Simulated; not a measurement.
# Al2O3 (R-3c): Al_i (8-fold void), q = 0, part 2 of 2

Wanted: the geometry of Al_i (8-fold void) at charge 0 in Al2O3 (R-3c), and the states that it brings. We take a cell of 80 host atoms with 1 Al put in.

Plane-wave PAW DFT, PBEsol; relaxation and single points of a defect supercell.

So far: The structure; Relaxing the atoms, PBEsol.

## 3. Levels and charges at this geometry

Level of this step: plane-wave PAW DFT, PBEsol; single point of a neutral defect supercell on the structure relaxed with PBEsol; PAW set soft_1.

Defect states can disperse in a cell of this size, so the energy is taken again at a 2×2×2 shifted mesh, on the relaxed structure. This run also reports how far each state near the gap is spread, and the spin density at the nuclei.

The sampling is now a 2×2×2 shifted mesh.

q0_M1.point/input.yaml reads:

```yaml
crystal:
  checkpoint: "../q0_M1.relax.run"
  host: checkpoint
basis:
  ecutwfc: 420
  xc_grid: 2
hamiltonian:
  xc: pbesol
  pseudopotentials: { kind: paw, paw: { folder: soft_1 }, xc_functional: pbe }
kpoints:
  mp_grid: { grid: [2, 2, 2], shift: [0.5, 0.5, 0.5] }
magnetization:
  spin_polarized: true
  initial_magnetization: 1
  spin_locking: { lock_magnetization: hard }
scf:
  occupations: { method: fermi_dirac, width: 0.01 }
  max_iter: 100
output:
  forces: true
  eigenvalues: true
  charged_corrections:
    epsilon: [3.29, 3.29, 3.26]
    static_epsilon: [9.66, 9.66, 11.75]
    defect_position: [0.494839, 0.495925, 0.009237]
  eigenstates: { localisation: true }
  populations: true
  efg: {}
checkpoint:
  read: "../q0_M1.relax.run"
  write: "../q0_M1.point.run"
  compress: false
  write_wavefunctions: false
  write_every: 100000
```

Launch:

```console
$ dft run input.yaml --threads 4 --pin off --max-ram 7536MiB --backend cpu --events-out ev --progress --plain --runs-dir out
```

Numbers of over 12 decimals in the logs are rounded to 6 here.

What it wrote:

```text
[...]
crystal.checkpoint: the structure is that of <dir>, a `relax` run, at its step 17: its result, under pbesol at a charge of 0 e; 81 atoms read, 0 with a starting moment; crystal.structure_sha256 for this input is
[...]
Crystal: 81 atoms, lattice volume = 684.717 Å³
Basis set: ecut = 420 eV, 13355 PW (Γ), exchange–correlation on 144×144×144 points (8 copies of the dense FFT grid, shifted against one another)
Bands: 275, of which v1, the nominal top of the filled ones, is band 194 counted from 1 (193 counted from 0)
Symmetry: 1 space group operations
[...]
k-points: 4 of 8 (time reversal used)
[...]
Stability of the state it starts from, as read at its close in the collinear treatment: not read negative (Ritz values of 1 − χ₀K, real part plus size of imaginary part, from 1.1 to 1.5, by its mixing steps under no symmetry); [...]
Starting moments: Σ|m| = 1 μB on 81 of 81 sites; this step starts from the density that it was given
[...]
iter 1 solved again at ethr=2.80e-6 eV; its pass at ethr=3.10e-3 eV (dr2=1.08e-2 eV) is discarded
[...]
SCF iter   7: F=-44343.995466 eV  HF=-44343.995466 eV  |F-HF|=4.08e-9  |Δ(HF+E_count)|=   1.03e-8  Δρ=7.70e-7 (↑6.91e-7 ↓7.70e-7)  dr2=1.03e-8  dr2_m=3.79e-10  M=1.000 μB ∫|m|=1.010 μB  ethr=2.58e-11  ⟨swp⟩=9.0  Hψ=8063  notcnv=0
SCF 1 converged in 7 iterations: F = -44343.995466 eV  dr2 = 1.03e-8
[...]
SCF converged after 7 iterations
[...]
Magnetization: 1.0000 μB (194.0000 up, 193.0000 down)
Absolute magnetization: 1.0097 μB (∫|ρ↑−ρ↓|, with the PAW one-centre terms)
[...]
Per-site moments (μB) at R_I (Å): [(0.00315717, 0.753042), (0.00326748, 0.766032), (0.00291168, 0.760293), [... 78 left out ...]
Free energy (F): -44343.995466 eV
[...]
Internal energy: -44343.995466 eV  (E = F + TS)
E sigma→0 (E₀):  -44343.995466 eV
Fermi energy:    14.554015 (↑ 15.104325, ↓ 13.552295) eV
[...]
--- Forces (eV/Å), atoms counted from 1 ---
  atom   1  Al     0.00915313     0.04104462     0.07536767
  atom   2  Al    -0.00422977     0.06531060    -0.04694614
  [... 7 atoms left out ...]
  atom  10  O     -0.00681731     0.01134974    -0.05816693
  [... 1 atom left out ...]
  atom  12  Al     0.00397950     0.00457153     0.00995410
  [... 15 atoms left out ...]
  atom  28  O     -0.17205940     0.00033288    -0.09074988
  [... 7 atoms left out ...]
  atom  36  O      0.00024388     0.00747613    -0.05911927
  [... 10 atoms left out ...]
  atom  47  O      0.08105118    -0.14686500    -0.09585241
  [... 11 atoms left out ...]
  atom  59  O     -0.00370199    -0.00366467    -0.05638952
  [... 3 atoms left out ...]
  atom  63  Al    -0.00008350    -0.00554611    -0.10310938
  [... 11 atoms left out ...]
  atom  75  O      0.08494098     0.14361914    -0.09098656
  [... 5 atoms left out ...]
  atom  81  Al     0.00071900    -0.00180284     0.19594808
  max |Σ_I F_I| component: 1.55e-5 eV/Å
--- PAW observables at the nuclei: V_zz in 10²¹ V/m², potentials from the cell's mean, atoms counted from 1 ---
  atom   1  Al V_zz =    -2.173044   η = 0.4620   by run symmetry: allowed
            electrostatic potential = -1232.037292 V   contact ρ = 10082.238256 e/Å³   contact ρ_s (e/Å³): all electrons +0.358291, valence +0.366778
  [... 16 lines on atoms farther from the defect left out ...]
  atom  10  O  V_zz =    -2.503218   η = 0.3916   by run symmetry: allowed
[...]
atom  12  Al V_zz =    -0.378800   η = 0.0519   by run symmetry: allowed
[...]
atom  28  O  V_zz =    -5.696830   η = 0.5760   by run symmetry: allowed
[...]
atom  36  O  V_zz =    -2.510565   η = 0.3924   by run symmetry: allowed
[...]
atom  47  O  V_zz =    -5.716150   η = 0.5581   by run symmetry: allowed
[...]
atom  59  O  V_zz =    -2.511649   η = 0.4002   by run symmetry: allowed
[...]
atom  63  Al V_zz =    -8.136111   η = 0.0110   by run symmetry: allowed
[...]
atom  75  O  V_zz =    -5.778868   η = 0.5667   by run symmetry: allowed
[...]
atom  81  Al V_zz =    -6.676771   η = 0.0108   by run symmetry: allowed
[...]
--- Band table (eV; the first three rows and the last of 8) ---
[...]
[... further k-points left out ...]
--- Löwdin populations: 81 sites ---
  site symbol       q [e]    m [muB]
     0     Al      1.7523     0.0168
     1     Al      1.7568     0.0151
  [... 7 atoms left out ...]
     9      O      6.7432     0.0126
  [... 1 atom left out ...]
    11     Al      1.7841     0.0148
  [... 15 atoms left out ...]
    27      O      6.7924     0.0063
  [... 7 atoms left out ...]
    35      O      6.7432     0.0127
  [... 10 atoms left out ...]
    46      O      6.7928     0.0063
  [... 11 atoms left out ...]
    58      O      6.7430     0.0126
  [... 3 atoms left out ...]
    62     Al      2.1898     0.0344
  [... 11 atoms left out ...]
    74      O      6.7930     0.0063
  [... 5 atoms left out ...]
    80     Al      2.1320     0.0336
  spilling = 0.008067 (of n_electrons = 387.000000)
```

Wall time 2.2 min (4 threads of Arm Neoverse V1, shared host); peak memory 3.8 GiB; 8.4 min of CPU time.

In the SCF lines HF is the Harris–Foulkes energy and dr2 the Hartree energy of the density residual, in eV; the loop may stop once dr2 is under the threshold and the program's other checks hold. Hψ counts applications of the Hamiltonian.

Under PBEsol at a 2×2×2 shifted mesh the largest force component on this structure is 0.20 eV/Å, so it isn't at rest in these settings.

States next to the filling edge at the first k-point, on the run's own zero (eigenstates.tsv). The participation number counts the atoms that a state is spread over, of 81; bands count from 0.

```
spin  band  energy (eV)  occupation  participation  largest share on  share
down   187        7.463        1.00           30.0               O39   0.08
down   188        7.517        1.00           33.0               O29   0.06
down   189        7.537        1.00           36.6                O6   0.05
down   190        7.828        1.00           13.7               O15   0.17
down   191        7.840        1.00           13.4               O17   0.15
down   192       12.768        1.00            7.3              Al63   0.25
down   193       14.189        0.00           72.1              Al63   0.03
down   194       15.429        0.00           71.2              Al81   0.03
down   195       16.281        0.00           34.8              Al81   0.07
down   196       16.325        0.00           29.7              Al63   0.08
down   197       16.363        0.00           54.9              Al64   0.04
  up   188        7.504        1.00           33.0               O29   0.06
  up   189        7.524        1.00           36.6                O6   0.05
  up   190        7.815        1.00           13.6               O15   0.17
  up   191        7.827        1.00           13.4               O17   0.16
  up   192       12.712        1.00            7.2              Al63   0.25
  up   193       14.132        1.00           72.1              Al63   0.03
  up   194       15.379        0.00           71.2              Al81   0.03
  up   195       16.241        0.00           35.3              Al81   0.07
  up   196       16.288        0.00           30.2              Al63   0.08
  up   197       16.314        0.00           52.9              Al64   0.05
  up   198       16.447        0.00           35.6              Al64   0.08
```

Löwdin populations of the atoms near the centre, and their excess over far atoms of the same element, which can also hold differences between inequivalent host sites (the log counts sites from 0):

```
atom  distance from the centre (Å)  electrons  excess
Al81                          0.22      2.132   0.381
 O10                          1.78      6.743  -0.034
 O59                          1.82      6.743  -0.035
 O36                          1.88      6.743  -0.034
 O47                          2.16      6.793   0.015
Al12                          2.21      1.784   0.033
 O28                          2.23      6.792   0.015
 O75                          2.29      6.793   0.015
```

The atoms' spheres hold 0.44 of the 1 μB, none over 0.02 μB.

Contact couplings A = (2/3) μ0 ge μB gN μN ρs / (2S h), for each element's most abundant magnetic isotope:

```
atom  isotope  distance from the centre (Å)  contact spin density (e/Å³)  A (MHz)
Al61     27Al                          5.48                        0.720    124.4
Al73     27Al                          3.74                        0.614    106.1
Al23     27Al                          3.66                        0.610    105.4
Al43     27Al                          3.65                        0.609    105.2
Al64     27Al                          4.80                        0.565     97.6
Al11     27Al                          4.73                        0.543     93.7
Al12     27Al                          2.21                        0.522     90.1
 O69      17O                          4.27                        0.946    -85.0
 O66      17O                          4.15                        0.943    -84.7
 O70      17O                          4.18                        0.941    -84.6
```

From the caveats of place-levels on the PBEsol run of this state at a 2×2×2 shifted mesh, each cut to its opening words:

- charge 0 (1 μB): its alignment with the host at atomic sites is doubtful: the mean over the far sites moves by -0.0677 eV from their farther parts to their nearer, more than [...]
- charge 0 (1 μB): its displacements don't fall off away from the defect: farther atoms stand 0.023 Å off the host's places
- charge 0 (1 μB): its moments are held at its close (magnetization.spin_locking), by a field of 0.365 eV a Bohr magneton, and its energy and levels are of the state that this [...]

## 4. Summary of results

```yaml
charge: 0
total_moment: 1.00 μB, locked in the input
energy_gained_in_the_first_finished_relaxation_of_this_state_as_set_up: 8.86 eV, from the start as set up
largest_displacement_from_the_places_given_at_the_start: 0.46 Å
neighbours_of_al81: O 1.94, O 1.95, O 1.95, O 2.13, O 2.14, O 2.16, Al 2.18 Å
states_at_the_filling_edge: highest filled above lowest empty
```

What this shows: At charge 0 the cell relaxes by 8.86 eV from its start (a figure that depends in part on that start) in its first finished relaxation; after the last one (PBEsol) atoms stand up to 0.46 Å from the places given at the start. place-levels (PBEsol) holds charge 0 at 1 μB, and puts (+1/0) at 5.49 eV (with band filling) (no change of the lowest state) above the valence top, with a gap of 6.04 eV. The energy fell by 8.860 eV from the randomly displaced start; against the sites as typed, Al63 ends farthest off, by 0.46 Å, once the mean shift is taken out. Under PBEsol at a 2×2×2 shifted mesh, the highest filled level lies above the lowest empty one, over k-points or spin channels, under a smearing of 0.01 eV. Under PBEsol the spin or a carrier reads as spread out; as far as it is, those hyperfine couplings shrink as the cell grows and aren't those of a centre alone. Limits: PBEsol makes the gap too small and tends to spread out bound carriers; force components of up to 0.20 eV/Å remain in a run at the final settings.

[Logs are printed without paths, hosts, clocks, repeated set-up lines and the standing remarks that a program may print on its own settings, such as how far it seeks lower states.]

[Hosts, paths, dates, database ids (printed as entryN), source tags and the programs' standing remarks are cut or masked in the printed files.]

[A defect's name tells the site on which it was built; relaxed atoms can leave that site.]

[For some hosts the program warned that the k-mesh of the response run may be too coarse for force constants and the static dielectric constant; such warnings are not shown here.]
